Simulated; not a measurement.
# Si_C (+2) in a 54-atom cell of SiC (F-43m), part 2 of 2

Aim: the structure, spin and electronic states of Si_C in SiC (F-43m) with charge +2. The model is a cell of 54 host atoms with 1 C taken out and 1 Si put in.

Plane-wave PAW DFT, r2SCAN; relaxation and single points of a defect supercell at fixed charge in a uniform background.

So far: Set-up; Relaxation, r2SCAN.

## 3. Single point on the relaxed structure

Level of this step: plane-wave PAW DFT, r2SCAN; single point of a charged defect supercell on the structure relaxed with r2SCAN.

This run also reports how far each state near the gap is spread.

Input file qp2.point/input.yaml:

```yaml
crystal:
  checkpoint: "../qp2.relax.run"
  host: checkpoint
total_charge: 2
basis:
  ecutwfc: 500
  xc_grid: 2
hamiltonian:
  xc: r2scan
kpoints:
  mp_grid: { grid: [2, 2, 2], shift: [0.5, 0.5, 0.5] }
scf:
  occupations: { method: fixed }
  max_iter: 100
output:
  forces: true
  eigenvalues: true
  charged_corrections:
    epsilon: 7.01
    static_epsilon: 10.34
    defect_position: [0.416667, 0.416667, 0.416667]
  eigenstates: { localisation: true }
  populations: true
checkpoint:
  read: "../qp2.relax.run"
  write: "../qp2.point.run"
  compress: false
  write_wavefunctions: false
  write_every: 100000
```

Started as:

```sh
dft run input.yaml --threads 4 --pin off --max-ram 7536MiB --backend cpu --events-out ev --progress --plain --runs-dir out
```

Numbers of over 12 decimals in the logs are rounded to 6 here.

The program printed:

```text
[...]
crystal.checkpoint: the structure is that of <dir>, a `relax` run, at its step 11: its result, under r2scan at a charge of 2 e; 54 atoms read, 0 with a starting moment; crystal.structure_sha256 for this input is
[...]
Crystal: 54 atoms, lattice volume = 558.130 Å³
Basis set: ecut = 500 eV, 14163 PW (Γ), exchange–correlation on 144×144×144 points (8 copies of the dense FFT grid, shifted against one another)
Bands: 161, of which v1, the nominal top of the filled ones, is band 107 counted from 1 (106 counted from 0)
Symmetry: 1 space group operations
[...]
k-points: 4 of 8 (time reversal used)
[...]
Stability of the state it starts from, as read at its close in the unpolarized treatment: not read negative (Ritz values of 1 − χ₀K, real part plus size of imaginary part, from 1.1 to 1.5, by its mixing steps under no symmetry)
[...]
SCF iter   1: F=—  HF=-24468.481829 eV  |F-HF|=—  |Δ(HF+E_count)|=         —  Δρ=7.54e-7  dr2=3.33e-9  dr2_τ=4.24e-10  ethr=4.92e-12  ⟨swp⟩=3.0  Hψ=1509  notcnv=0
[...]
SCF iter   2: F=-24468.481829 eV  HF=-24468.481829 eV  |F-HF|=4.40e-10  |Δ(HF+E_count)|=  9.60e-10  Δρ=5.15e-7  dr2=1.38e-9  dr2_τ=4.40e-11  ethr=1.56e-12  ⟨swp⟩=2.2  Hψ=1089  notcnv=0
SCF 1 converged in 2 iterations: F = -24468.481829 eV  dr2 = 1.38e-9
[...]
SCF converged after 2 iterations
Free energy (F): -24468.481829 eV
[...]
Internal energy: -24468.481829 eV  (E = F + TS)
E sigma→0 (E₀):  -24468.481829 eV
Fermi energy:    9.989575 eV
[...]
--- Forces (eV/Å), atoms counted from 1 ---
  atom   1  Si     0.00196750    -0.00187603     0.00487096
  atom   2  C      0.00079202     0.00140824    -0.00134857
  [... 9 atoms left out ...]
  atom  12  C      0.00523459     0.00167606    -0.00275212
  [... 11 atoms left out ...]
  atom  24  C      0.00455939     0.00437482     0.00000741
  [... 2 atoms left out ...]
  atom  27  Si     0.00706882     0.00706046    -0.01057987
  atom  28  Si     0.00549636     0.00119733    -0.00886665
  atom  29  Si    -0.01228876    -0.00337263    -0.00935905
  [... 2 atoms left out ...]
  atom  32  C      0.00338348     0.00148865    -0.00606216
  atom  33  Si    -0.00625847     0.00741886     0.01972800
  [... 6 atoms left out ...]
  atom  40  C      0.00546354    -0.00339507    -0.00902554
  [... 3 atoms left out ...]
  atom  44  C     -0.00334592     0.00435592    -0.00241080
  atom  45  Si     0.00325583    -0.00298093     0.01565889
  [... 9 atoms left out ...]
  max |Σ_I F_I| component: 4.26e-3 eV/Å
--- Charged-cell corrections in eV (Makov–Payne, q = +2.000 e, ε = 7.010 of the electrons, 10.340 with the ions) ---
[...]
E_corr1          = +1.441202  (monopole, q²α_M/2εL)
  F Makov-Payne    = n/a  (the rows are of the electrons' constant alone; dft place-levels tells what screens the charge)
[...]
--- Band table (eV) ---
[...]
[... further k-points left out ...]
--- Löwdin populations: 54 sites ---
  site symbol       q [e]
     0     Si      2.8668
     1      C      5.0033
  [... 9 atoms left out ...]
    11      C      4.9500
  [... 11 atoms left out ...]
    23      C      4.9495
  [... 2 atoms left out ...]
    26     Si      3.1121
    27     Si      3.9208
    28     Si      3.0434
  [... 2 atoms left out ...]
    31      C      4.9502
    32     Si      3.0695
  [... 6 atoms left out ...]
    39      C      4.9719
  [... 3 atoms left out ...]
    43      C      4.9504
    44     Si      3.0700
  [... 9 atoms left out ...]
  spilling = 0.010364 (of n_electrons = 214.000000)
```

Wall time 22 s (4 threads of Arm Neoverse V1, shared host); peak memory 2.3 GiB; 85 s of CPU time.

States next to the filling edge at the first k-point, on the run's own zero (eigenstates.tsv). The participation number counts the atoms that a state is spread over, of 54; bands count from 0.

| spin | band | energy (eV) | occupation | participation | largest share on | share |
| --- | --- | --- | --- | --- | --- | --- |
| both | 101 | 8.735 | 2.00 | 35.4 | C42 | 0.06 |
| both | 102 | 8.739 | 2.00 | 35.3 | C50 | 0.06 |
| both | 103 | 9.183 | 2.00 | 30.3 | C6 | 0.06 |
| both | 104 | 9.191 | 2.00 | 30.0 | C52 | 0.06 |
| both | 105 | 9.427 | 2.00 | 10.9 | Si28 | 0.22 |
| both | 106 | 9.990 | 2.00 | 12.0 | Si28 | 0.20 |
| both | 107 | 10.059 | 0.00 | 11.6 | Si28 | 0.21 |
| both | 108 | 12.187 | 0.00 | 45.5 | Si27 | 0.05 |
| both | 109 | 12.276 | 0.00 | 46.6 | Si19 | 0.04 |
| both | 110 | 12.296 | 0.00 | 46.5 | Si3 | 0.05 |
| both | 111 | 13.042 | 0.00 | 44.3 | Si28 | 0.04 |

Löwdin populations of the atoms near the centre, and their excess over far atoms of the same element, which can also hold differences between inequivalent host sites (the log counts sites from 0):

| atom | distance from the centre (Å) | electrons | excess |
| --- | --- | --- | --- |
| Si28 | 0.04 | 3.921 | 1.053 |
| Si27 | 2.16 | 3.112 | 0.245 |
| Si45 | 2.18 | 3.070 | 0.202 |
| Si33 | 2.18 | 3.070 | 0.202 |
| Si29 | 2.19 | 3.043 | 0.176 |
| C24 | 3.10 | 4.950 | -0.052 |
| C44 | 3.10 | 4.950 | -0.051 |
| C12 | 3.11 | 4.950 | -0.052 |

From the caveats of place-levels on the r2SCAN run of this state at a 2×2×2 shifted mesh, each cut to its opening words:

- charge +2: it parts from the run at its places by a charge that spreads by about 1.8 Å along one vector (1.3 Å or more is wide), by its potential at epsilon 7.01, taken [...]
- charge +2: its alignment with the host at atomic sites is doubtful: the mean over the far sites moves by -0.0938 eV from their farther parts to their nearer, more than [...]
- charge +2: filled levels lie above empty ones at the fixed electron count

## 4. What came out

```yaml
charge: +2
total_moment: none, the run has no spin polarisation
energy_over_the_lowest_state_of_this_charge_uncorrected: 0.05 eV
energy_gained_in_the_first_finished_relaxation_of_this_state_as_set_up: 8.25 eV, from the randomly displaced start
largest_displacement_from_the_ideal_sites: 0.30 Å
neighbours_of_si28: Si 2.13, Si 2.18, Si 2.18, Si 2.22, C 3.09, C 3.09, C 3.10, C 3.12, C 3.12, C 3.12, C 3.12, C 3.12, C 3.12, C 3.15 Å
move_of_si28_off_its_site: 0.04 Å
states_at_the_filling_edge: highest filled above lowest empty
```

What this shows: At charge +2 the cell relaxes by 8.25 eV from its start (a figure that depends in part on that start) in its first finished relaxation; after the last one (r2SCAN) atoms stand up to 0.30 Å from the ideal sites. place-levels (r2SCAN) holds charge +2 at 2 μB (lowest) and 0 μB (0.02 eV over the lowest), and puts (+2/+1) at -0.08 eV (with band filling) above the valence top, with a gap of 1.71 eV. Another run of this charge, with another spin or start, lies 0.05 eV lower under r2SCAN at a 2×2×2 shifted mesh, a margin that sampling or further relaxation can turn. The energy fell by 8.255 eV from the randomly displaced start; against the sites as typed, Si29 ends farthest off, by 0.30 Å, once the mean shift is taken out. Under r2SCAN at a 2×2×2 shifted mesh, the highest filled level lies above the lowest empty one, over k-points or spin channels, which fixed occupations don't describe. Keep in mind: r2SCAN makes the gap too small and tends to spread out bound carriers.

[Logs are printed without paths, hosts, clocks, repeated set-up lines and the standing remarks that a program may print on its own settings, such as how far it seeks lower states.]

[Hosts, paths, dates, database ids (printed as entryN), source tags and the programs' standing remarks are cut or masked in the printed files.]

[A defect's name tells the site on which it was built; relaxed atoms can leave that site.]

[For some hosts the program warned that the k-mesh of the response run may be too coarse for force constants and the static dielectric constant; such warnings are not shown here.]
